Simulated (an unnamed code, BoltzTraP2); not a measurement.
# Carriers in CdSe (Cadmoselite)

Wanted: the gap, valleys, effective masses and constant-relaxation-time transport of CdSe (Cadmoselite).

Method: DFT PBEsol, scalar-relativistic, plane waves, PAW, in the unnamed code.

The database entry behind the starting cell differs from later determinations by our own check (inner coordinate of an old entry), so it need not match the best structure at ambient conditions.

## Step 1: The starting structure

The structure is hexagonal, space group P6_3mc (No. 186). The conventional cell has a = 4.300 Å, b = 4.300 Å, c = 7.020 Å, α = 90.00°, β = 90.00°, γ = 120.00°. Nearest to Cd lie 4 Se at 2.61 to 2.70 Å. Nearest to Se lie 4 Cd at 2.61 to 2.70 Å. Farther neighbours and most contacts between anions are not listed.

## Step 2: A first look on a coarse mesh

A coarse mesh with broad smearing shows cheaply whether there is a gap and how far the cell is from rest. The later settings follow from it.

File input.yaml:

```yaml
crystal:
  lattice:
    - [4.3, 0.0, 0.0]
    - [-2.15, 3.723909, 0.0]
    - [0.0, 0.0, 7.02]
  atoms:
    - { symbol: Cd, position: [0.333333, 0.666667, 0.0] }
    - { symbol: Cd, position: [0.666667, 0.333333, 0.5] }
    - { symbol: Se, position: [0.333333, 0.666667, 0.385] }
    - { symbol: Se, position: [0.666667, 0.333333, 0.885] }
kpoints:
  mp_grid: { grid: [6, 6, 4] }
hamiltonian:
  xc: pbesol
scf:
  occupations: { method: gaussian, width: 0.05 }
output:
  forces: true
  stress: true
  eigenvalues: true
```

On the command line:

```sh
$ dft run input.yaml --threads 4 --pin off --max-ram 9216MiB --backend cpu --events-out ev --progress --plain --runs-dir out
```

Numbers of over 12 decimals in the logs are rounded to 6 here.

The log of the run:

```text
Warning: the atoms were moved onto the symmetric positions of the space group found under crystal.symmetry.tolerance 1.0e-5 (fractional; no operation is sought that the atoms, as they stand in a round, miss by more than twice it, and no atom is moved by as much as it), and the run uses the moved positions. Before a round's move an operation carried an atom to 4.30e-6 Å from where it should land, the largest such dist [...]
Engine: dft, aarch64-unknown-linux-gnu
Pseudopotentials: kind: paw
Pseudopotential: Cd, paw, valence charge 20, recommended cutoff 420 eV (normal), Cd.paw
Pseudopotential: Se, paw, valence charge 16, recommended cutoff 420 eV (normal), Se.paw
Functional definition: PBEsol
  exchange = pbesol_x
  correlation = pbesol_c
Crystal: 4 atoms, lattice volume = 112.410 Å³
Basis set: ecut = 420 eV, 2189 PW (Γ), exchange–correlation on 60×60×96 points (8 copies of the dense FFT grid, shifted against one another)
Bands: 44, of which v1, the nominal top of the filled ones, is band 36 counted from 1 (35 counted from 0)
Symmetry: 12 space group operations
Space group: P63mc (ITA 186), of the structure as read, at distance tolerance 4.8e-5 Å
k-points: 21 of 144 (time reversal used)
Non-local potential: Cd, projectors of the file, l = 0: 3, l = 1: 2, l = 2: 2, l = 3: 1
Non-local potential: Se, projectors of the file, l = 0: 2, l = 1: 2, l = 2: 3, l = 3: 1
PAW form: soft (Blöchl's): semilocal exchange-correlation on the pseudo side does not see the compensation charge
PAW frozen core: Cd, regenerated for the run's functional, and the local potential with it (the file was generated under x = pbe(κ = 0.804, μ = 0.219515), c = pbe(β = 0.066725))
PAW frozen core: Se, regenerated for the run's functional, and the local potential with it (the file was generated under x = pbe(κ = 0.804, μ = 0.219515), c = pbe(β = 0.066725))
PAW one-centre angular grid: Cd, 590 points (default); XC on 64 Gauss nodes
PAW one-centre angular grid: Se, 590 points (default); XC on 64 Gauss nodes
Initial density: superposition of atomic densities (neutral atoms: chi_scale 0, normalization atom), corrected by the library's trained network
Initial wavefunctions: pseudopotential atomic-orbital guess
Functional: x = pbesol(κ = 0.804, μ = 0.123457), c = pbesol(β = 0.046)
SCF iter   1: F=—  HF=-27218.799421 eV  |F-HF|=—  |Δ(HF+E_count)|=         —  Δρ=4.19e-3  dr2=2.31e-2  ethr=1.77e-3  ⟨swp⟩=6.3  Hψ=3389  notcnv=0  defer=12
preconditioner: auto → Resta (q_TF=auto, 2.533 Å⁻¹)  ε∞=4.1  [insulator: Δε(μ)=0.537 eV  Ē_g=12.017 eV  σ=0.050 eV  W_gap=1.00  n_scr=34 (ndim 8)  ℏωp=21.0 eV  f_vac=0.201  D(μ)=0.00/eV (n_scr^D=0)  ε∞_Penn≈4.1]
SCF iter   2: F=—  HF=-27218.793520 eV  |F-HF|=—  |Δ(HF+E_count)|=   5.90e-3  Δρ=1.60e-3  dr2=4.36e-3  ethr=3.21e-5  ⟨swp⟩=2.0  Hψ=1517  notcnv=0  defer=55
SCF iter   3: F=—  HF=-27218.792753 eV  |F-HF|=—  |Δ(HF+E_count)|=   7.67e-4  Δρ=5.30e-4  dr2=4.62e-4  ethr=6.06e-6  ⟨swp⟩=2.0  Hψ=1167  notcnv=0  defer=35
automatic band count: iteration 3 solves 43 bands in place of 44: the levels show a gap, and the empty bands left out lie too high to hold charge; the band table lists the bands solved (type scf.n_extra_bands for more)
SCF iter   4: F=—  HF=-27218.792893 eV  |F-HF|=—  |Δ(HF+E_count)|=   1.40e-4  Δρ=1.69e-4  dr2=4.82e-5  ethr=6.42e-7  ⟨swp⟩=2.0  Hψ=1238  notcnv=0  defer=35
SCF iter   5: F=—  HF=-27218.792980 eV  |F-HF|=—  |Δ(HF+E_count)|=   8.69e-5  Δρ=6.02e-5  dr2=4.66e-6  ethr=6.69e-8  ⟨swp⟩=2.0  Hψ=1225  notcnv=0  defer=35
SCF iter   6: F=—  HF=-27218.792985 eV  |F-HF|=—  |Δ(HF+E_count)|=   5.41e-6  Δρ=2.39e-5  dr2=7.49e-7  ethr=6.47e-9  ⟨swp⟩=2.3  Hψ=1537  notcnv=0  defer=35
SCF iter   7: F=-27218.792987 eV  HF=-27218.792986 eV  |F-HF|=1.33e-7  |Δ(HF+E_count)|=   1.26e-6  Δρ=5.25e-6  dr2=4.91e-8  ethr=1.39e-10  ⟨swp⟩=6.6  Hψ=3993  notcnv=0
SCF 1 converged in 7 iterations: F = -27218.792987 eV  dr2 = 4.91e-8
  greatest PAW one-centre occupation: 1.000 electrons in one spin orbital (limit 2), on the Cd atom at site 1 (counted from 0), in its partial waves of l = 0
SCF converged after 7 iterations
Free energy (F): -27218.792987 eV
Harris-Foulkes:  -27218.792986 eV  (|F-HF|=1.33e-7)
Internal energy: -27218.792987 eV  (E = F + TS)
E sigma→0 (E₀):  -27218.792987 eV
Fermi energy:    7.634879 eV
--- Per-component energies (eV) ---
  E_band       = -1788.649965
  E_kinetic    = 1247.261378
  E_local      = -12783.407171  (includes V_loc(G=0)·N_el)
  E_nonlocal   = -1112.134630
  E_hartree    = 6070.592453
  E_xc         = -557.152253
  E_vxc        = -637.716172  (∫ρ·V_xc dr)
  E_paw        = -11763.649483  (= ΣΔE_a)
  E_vpaw       = -643.845045  (= ΣTr[D̂ρ^β])
  E_aug_tail   = -0.001159  (compensation charges beyond the density's cutoff)
  E_ewald      = -8323.002942
  E_core_change = 2.700820  (= ΣΔE_core)
  E_smearing   = -0.000000  (= −TS)
  E_closure    = 0.000000  (closes the sum)
  Σ components = -27218.792987   (vs F -27218.792987, Δ=0.00e0)
--- Forces (eV/Å), atoms counted from 1 ---
  atom   1  Cd     0.00000000     0.00000000     0.26555072
  atom   2  Cd     0.00000000    -0.00000000     0.26555072
  atom   3  Se    -0.00000000     0.00000000    -0.26552781
  atom   4  Se    -0.00000000    -0.00000000    -0.26552781
  max |Σ_I F_I| component: 4.58e-5 eV/Å
--- Stress (GPa, compression-positive) ---
        0.775341       0.000000      -0.000000
       -0.000000       0.775341       0.000000
       -0.000000      -0.000000      -1.065900
  P = ⅓ Tr σ = 0.1616 GPa (1.616 kbar)
--- Band table (eV; the first three rows and the last of 21) ---
  k-point 0: bands = [... 32 lower, 6.6192, 7.3321, 7.3449, 7.3449, 7.9218, 9.3614, 13.1562, 13.1562, ... 3 higher]
  k-point 1: bands = [... 32 lower, 6.7182, 6.7182, 7.2306, 7.2306, 8.9836, 9.4665, 12.9482, 13.2383, ... 3 higher]
  k-point 2: bands = [... 32 lower, 6.9668, 6.9668, 6.9668, 6.9668, 9.5860, 9.5860, 13.0589, 13.0589, ... 3 higher]
  k-point 20: bands = [... 32 lower, 4.8215, 4.8215, 6.2781, 6.2781, 11.0539, 11.0539, 13.1397, 13.1397, ... 3 higher]
```

It took 2.1 s on 4 threads of Arm Neoverse V2, shared host; peak memory 0.42 GiB; 7.8 s of CPU time.

The column dr2 measures how far the density is from self-consistency, as an energy; F and HF (Harris–Foulkes) agree once it is small.

Numbers from this step:

- free energy: -27218.7930 eV
- pressure: 0.1616 GPa
- energy per atom: -6804.6982 eV
- volume per atom: 28.10 Å³
- VBM k: 0, 0, 0
- CBM k: 0, 0, 0
- gap on the ground-state mesh: 0.5769 eV
- direct gap on the ground-state mesh: 0.5769 eV

Force by atom:

```tsv
atom	x (eV/Å)	y (eV/Å)	z (eV/Å)	size
Cd1	0.000	0.000	0.266	0.266
Cd2	0.000	0.000	0.266	0.266
Se3	0.000	0.000	-0.266	0.266
Se4	0.000	0.000	-0.266	0.266
```

The cell starts near rest (0.2 GPa), and the mesh shows a gap of 0.58 eV.

## Step 3: The cell as tabulated

The cell keeps its given size, so that the results do not carry the functional's error in volume. The ions relax in it.

input.yaml, the sections that differ from step 2:

```yaml
kpoints:
  mp_grid: { grid: [9, 9, 6] }
scf:
  occupations: { method: gaussian, width: 0.02 }
output:
  forces: true
  stress: true
  eigenvalues: true
  populations: true
  write_density: true
  write_potential: true
  elf: true
  volumetric_format: npy
relax:
  adjacent_minimum: "off"
  f_tol: 0.001
  max_steps: 60
# crystal, hamiltonian: as in step 2
```

The log of the run:

```text
[...]
Warning: output.stress: scf.convergence.dr2_threshold = 1e-9 eV (the default of a walk held to its f_tol) is looser than the 4e-10 eV advised for a printed stress (1e-10 eV for each atom of the cell: 4). What an SCF threshold leaves in a stress goes as its square root, and in the free energy as the threshold itself, and one threshold admits the most on a small cell: [figures from the program's tests cut] Every solve  [...]
[...]
Crystal: 4 atoms, lattice volume = 112.410 Å³
Basis set: ecut = 420 eV, 2189 PW (Γ), exchange–correlation on 60×60×96 points (8 copies of the dense FFT grid, shifted against one another)
Bands: 44, of which v1, the nominal top of the filled ones, is band 36 counted from 1 (35 counted from 0)
Symmetry: 12 space group operations
[...]
k-points: 48 of 486 (time reversal used)
[...]
SCF iter   1: F=—  HF=-27218.805078 eV  |F-HF|=—  |Δ(HF+E_count)|=         —  Δρ=4.26e-3  dr2=2.42e-2  ethr=1.77e-3  ⟨swp⟩=6.5  Hψ=7870  notcnv=0
[...]
SCF iter   7: F=-27218.798344 eV  HF=-27218.798343 eV  |F-HF|=1.43e-7  |Δ(HF+E_count)|=   1.41e-6  Δρ=5.43e-6  dr2=5.34e-8  ethr=1.39e-10  ⟨swp⟩=10.3  Hψ=14606  notcnv=0
SCF 1 converged in 7 iterations: F = -27218.798344 eV  dr2 = 5.34e-8
[...]
relax step   1: F+E_penalty+E_count = -27218.79834359 eV  Δ(F+E_penalty+E_count) = +0.000e0 eV  max|allowed force component| = 2.643e-1 eV/Å  Δτ_max = 0.0000 Å  (7 SCF iters, dr2 threshold 1.00e-7 eV, accepted)
[...]
iter 1 solved again at ethr=1.28e-5 eV; its pass at ethr=3.10e-3 eV (dr2=9.20e-3 eV) is discarded
[...]
SCF iter   5: F=-27218.816535 eV  HF=-27218.816535 eV  |F-HF|=3.84e-7  |Δ(HF+E_count)|=   5.90e-7  Δρ=2.84e-5  dr2=1.03e-6  ethr=6.07e-9  ⟨swp⟩=13.2  Hψ=17182  notcnv=0
SCF 2 converged in 5 iterations: F = -27218.816535 eV  dr2 = 1.03e-6
relax step   2: F+E_penalty+E_count = -27218.81653518 eV  Δ(F+E_penalty+E_count) = -1.819e-2 eV  max|allowed force component| = 7.063e-3 eV/Å  Δτ_max = 0.0321 Å  (5 SCF iters, dr2 threshold 4.37e-6 eV, accepted)
[...]
SCF iter   5: F=-27218.816535 eV  HF=-27218.816535 eV  |F-HF|=6.55e-11  |Δ(HF+E_count)|=   5.52e-9  Δρ=5.82e-7  dr2=3.24e-10  ethr=1.39e-12  ⟨swp⟩=7.5  Hψ=10688  notcnv=0
SCF 3 converged in 5 iterations: F = -27218.816535 eV  dr2 = 3.24e-10
relax step   3: F+E_penalty+E_count = -27218.81653549 eV  Δ(F+E_penalty+E_count) = -3.081e-7 eV  max|allowed force component| = 6.927e-3 eV/Å  Δτ_max = 0.0000 Å  (5 SCF iters, accepted)
[...]
relax step   4: F+E_penalty+E_count = -27218.81654585 eV  Δ(F+E_penalty+E_count) = -1.036e-5 eV  max|allowed force component| = 4.314e-4 eV/Å  Δτ_max = 0.0008 Å  (4 SCF iters, dr2 threshold 3.00e-9 eV, accepted)
[...]
SCF iter   2: F=-27218.816546 eV  HF=-27218.816546 eV  |F-HF|=5.82e-10  |Δ(HF+E_count)|=   4.99e-6  Δρ=7.87e-7  dr2=9.75e-10  ethr=1.39e-12  ⟨swp⟩=4.7  Hψ=10939  notcnv=0
SCF 5 converged in 2 iterations: F = -27218.816546 eV  dr2 = 9.75e-10
relax step   5: F+E_penalty+E_count = -27218.81654585 eV  Δ(F+E_penalty+E_count) = -1.528e-10 eV  max|allowed force component| = 4.313e-4 eV/Å  Δτ_max = 0.0000 Å  (2 SCF iters, accepted)
SCF converged after 2 iterations
Free energy (F): -27218.816546 eV
[...]
Internal energy: -27218.816546 eV  (E = F + TS)
E sigma→0 (E₀):  -27218.816546 eV
Fermi energy:    7.631759 eV
[...]
--- Forces (eV/Å), atoms counted from 1 ---
  atom   1  Cd     0.00000000     0.00000000    -0.00043018
  atom   2  Cd     0.00000000    -0.00000000    -0.00043018
  atom   3  Se     0.00000000     0.00000000     0.00043232
  atom   4  Se     0.00000000    -0.00000000     0.00043232
  max |Σ_I F_I| component: 4.28e-6 eV/Å
--- Stress (GPa, compression-positive) ---
        0.058668       0.000000      -0.000000
        0.000000       0.058668      -0.000000
       -0.000000      -0.000000       0.052885
  P = ⅓ Tr σ = 0.0567 GPa (0.567 kbar)
--- Band table (eV; the first three rows and the last of 48) ---
  k-point 0: bands = [... 32 lower, 6.5878, 7.3079, 7.3612, 7.3612, 7.9018, 9.4669, 13.1577, 13.1577, ... 4 higher]
  k-point 1: bands = [... 32 lower, 6.6354, 6.6354, 7.3045, 7.3045, 8.5906, 9.5113, 13.1791, 13.1958, ... 4 higher]
  k-point 2: bands = [... 32 lower, 6.7682, 6.7682, 7.1537, 7.1537, 9.3157, 9.6141, 12.8802, 13.3237, ... 4 higher]
  k-point 47: bands = [... 32 lower, 4.8815, 4.8815, 6.2183, 6.2183, 11.0324, 11.0324, 13.0473, 13.0473, ... 4 higher]
--- Relaxed structure (5 steps of the walk, 5 accepted, 0 SCFs on fresh bases) ---
  F+E_penalty+E_count = -27218.81654585 eV   max|allowed force component| = 4.313e-4 eV/Å
  atoms:
    - { symbol: Cd, position: [0.333333, 0.666667, 0.0046828] }
    - { symbol: Cd, position: [0.666667, 0.333333, 0.504683] }
    - { symbol: Se, position: [0.333333, 0.666667, 0.380317] }
    - { symbol: Se, position: [0.666667, 0.333333, 0.880317] }
--- Löwdin populations: 4 sites ---
  site symbol       q [e]
     0     Cd     18.7763
     1     Cd     18.7763
     2     Se     17.0249
     3     Se     17.0249
  spilling = 0.005521 (of n_electrons = 72.000000)
```

It took 23 s on 4 threads; peak memory 0.54 GiB; 89 s of CPU time.

Relaxation path:

```tsv
step	energy less that of the first step (eV)	largest force component (eV/Å)
1	0.0000	0.2643
2	-0.0182	0.0071
3	-0.0182	0.0069
4	-0.0182	0.0004
5	-0.0182	0.0004
```

The run keeps the 12 symmetry operations that it works with, so distortions that break them were not tested.

The atoms that moved most (Å):

```tsv
atom	dx	dy	dz	length
Se3	0.000	0.000	-0.033	0.033
Cd2	0.000	0.000	0.033	0.033
Cd1	0.000	0.000	0.033	0.033
Se4	0.000	0.000	-0.033	0.033
```

This step gave:

```yaml
free_energy: -27218.8165 eV
pressure: 0.05674 GPa
energy_per_atom: -6804.7041 eV
gap_on_the_ground_state_mesh: 0.5405 eV
direct_gap_on_the_ground_state_mesh: 0.5405 eV
```

ELF in the ac plane at fractional y = 0.333, with atoms of Cd and Se within 0.2 Å of it. It is the smooth field of the valence electrons, not physical close to the nuclei.

Values, 22 rows by 14 columns, each cell a mean:
```
0.26 0.16 0.16 0.16 0.22 0.48 0.72 0.79 0.73 0.65 0.70 0.78 0.76 0.59
0.34 0.18 0.14 0.16 0.28 0.58 0.76 0.75 0.52 0.30 0.43 0.71 0.78 0.68
0.40 0.19 0.12 0.16 0.32 0.63 0.77 0.71 0.41 0.14 0.29 0.65 0.78 0.71
0.39 0.16 0.09 0.13 0.31 0.61 0.74 0.75 0.61 0.44 0.54 0.73 0.76 0.68
0.31 0.12 0.05 0.08 0.24 0.52 0.69 0.77 0.78 0.76 0.77 0.78 0.72 0.60
0.18 0.06 0.02 0.04 0.13 0.34 0.54 0.68 0.74 0.77 0.75 0.70 0.59 0.42
0.09 0.03 0.02 0.03 0.07 0.17 0.27 0.35 0.37 0.38 0.37 0.36 0.30 0.21
0.08 0.04 0.03 0.04 0.06 0.12 0.16 0.18 0.20 0.21 0.20 0.18 0.17 0.14
0.11 0.10 0.10 0.10 0.11 0.14 0.18 0.29 0.39 0.45 0.41 0.32 0.21 0.15
0.17 0.22 0.26 0.24 0.19 0.17 0.23 0.42 0.58 0.70 0.63 0.46 0.28 0.17
0.24 0.37 0.45 0.41 0.28 0.19 0.25 0.47 0.69 0.87 0.77 0.53 0.31 0.18
0.35 0.54 0.61 0.57 0.42 0.22 0.21 0.42 0.60 0.74 0.66 0.47 0.26 0.18
0.46 0.62 0.66 0.64 0.52 0.29 0.18 0.30 0.43 0.50 0.46 0.34 0.20 0.21
0.52 0.64 0.66 0.65 0.56 0.36 0.20 0.19 0.26 0.31 0.29 0.21 0.17 0.27
0.50 0.59 0.62 0.61 0.53 0.36 0.21 0.15 0.17 0.18 0.17 0.15 0.17 0.29
0.40 0.50 0.54 0.52 0.44 0.29 0.17 0.11 0.11 0.11 0.11 0.10 0.13 0.23
0.24 0.33 0.37 0.35 0.27 0.16 0.09 0.05 0.04 0.04 0.04 0.04 0.07 0.13
0.12 0.17 0.19 0.18 0.14 0.08 0.05 0.03 0.03 0.02 0.02 0.03 0.04 0.06
0.09 0.12 0.13 0.13 0.10 0.07 0.06 0.07 0.09 0.10 0.09 0.07 0.06 0.07
0.13 0.15 0.16 0.15 0.13 0.13 0.17 0.28 0.36 0.40 0.37 0.30 0.20 0.13
0.16 0.16 0.18 0.17 0.16 0.21 0.37 0.56 0.63 0.65 0.64 0.59 0.44 0.25
0.19 0.17 0.18 0.17 0.18 0.33 0.57 0.73 0.75 0.75 0.75 0.74 0.64 0.41
```
Columns run along a (4.3 Å), rows up along c (7.0 Å). Atoms in or near the plane, at fractional coordinates: Cd at (0.67, 0.50), Se at (0.67, 0.88).

Valence density in the ac plane at fractional y = 0.333, with atoms of Cd and Se within 0.2 Å of it. It is the smooth field of the valence electrons, not physical close to the nuclei.

Ten steps, logarithmic in the rise over the least value, from '_' (0 e/Å³) to '@' (34 e/Å³), each cell a mean:
```
__________....::==++==--....
__________..::==##%%##==::..
__________..::==%%@@%%++::..
____________..--**##**==::..
____________..::--==--::..__
______________....::::..____
______________..........____
______________..::::::..____
____________..::==++++--..__
____________..==##%%##++::..
__________..::++%%@@%%**--..
__________..::++##%%##++::..
____....____..--++**++--....
__......______..::::::..____
____________________________
____________________________
____________________________
____________________________
____________________________
____________________________
________________......______
____________....::::::....__
```
Columns run along a (4.3 Å), rows up along c (7.0 Å). Atoms in or near the plane, at fractional coordinates: Cd at (0.67, 0.50), Se at (0.67, 0.88).

Electrostatic potential energy in the ac plane at fractional y = 0.333, with atoms of Cd and Se within 0.2 Å of it. With pseudopotentials it is smooth inside the atoms' cores, unlike the true potential.

Values in eV, 22 rows by 14 columns, each cell a mean:
```
  9   8   7   7   8   8   4  -8 -11  -9 -11 -10   1   8
  9   9   9   9   9   8  -1 -11  -5   0  -3 -10  -5   6
 10  10  10  10  10   8  -2 -11  -2   2   0  -9  -7   6
 11  11  11  11  11   9   1 -11  -7  -3  -5 -11  -3   7
 11  12  12  12  12  10   7  -4 -10 -11 -11  -7   4  10
 12  12  12  12  12  11  10   6   2  -1   1   5   9  11
 12  12  12  12  12  11  10   8   6   5   6   8  10  11
 11  12  12  12  12  11   9   5   0  -3  -1   3   8  10
 11  12  12  12  11   9   5  -6 -13 -16 -14  -9   2   8
 10  11  12  11  10   7  -1 -14 -18 -18 -18 -15  -5   6
  9  11  11  11  10   6  -4 -16 -18 -18 -18 -17  -8   4
  9  10  10  10   9   7  -1 -14 -18 -18 -18 -16  -6   5
  9   9   9   9   9   8   4  -8 -14 -16 -15 -10   1   7
 10   9   8   8   9   9   8   3  -3  -6  -4   1   7   9
 10  10   9   9  10  11  10   9   7   6   7   8  10  11
 11  11  10  10  11  11  11  11  10  10  10  11  11  11
 12  11  11  11  12  12  12  12  12  12  12  12  12  12
 12  11  11  11  12  12  12  12  12  12  12  12  12  12
 11  11  10  11  11  11  12  12  12  12  12  12  12  12
 10   9   9   9  10  11  11  11  11  11  11  11  11  11
  9   8   7   8   9  10  10  10   8   7   8   9  10  10
  9   7   6   7   8   9   9   4  -2  -6  -4   3   8   9
```
Columns run along a (4.3 Å; values clipped at the 3rd and 97th percentile), rows up along c (7.0 Å). Atoms in or near the plane, at fractional coordinates: Cd at (0.67, 0.50), Se at (0.67, 0.88).

(Continued in part 2 of 3.)

[Launcher and loader lines and one remark on files are left out of these logs.]

[Logs are printed without paths, hosts, clocks, repeated set-up lines and the standing remarks that a program may print on its own settings, such as how far it seeks lower states.]

[Hosts, paths, dates, database ids (printed as entryN), source tags and the programs' standing remarks are cut or masked in the printed files.]
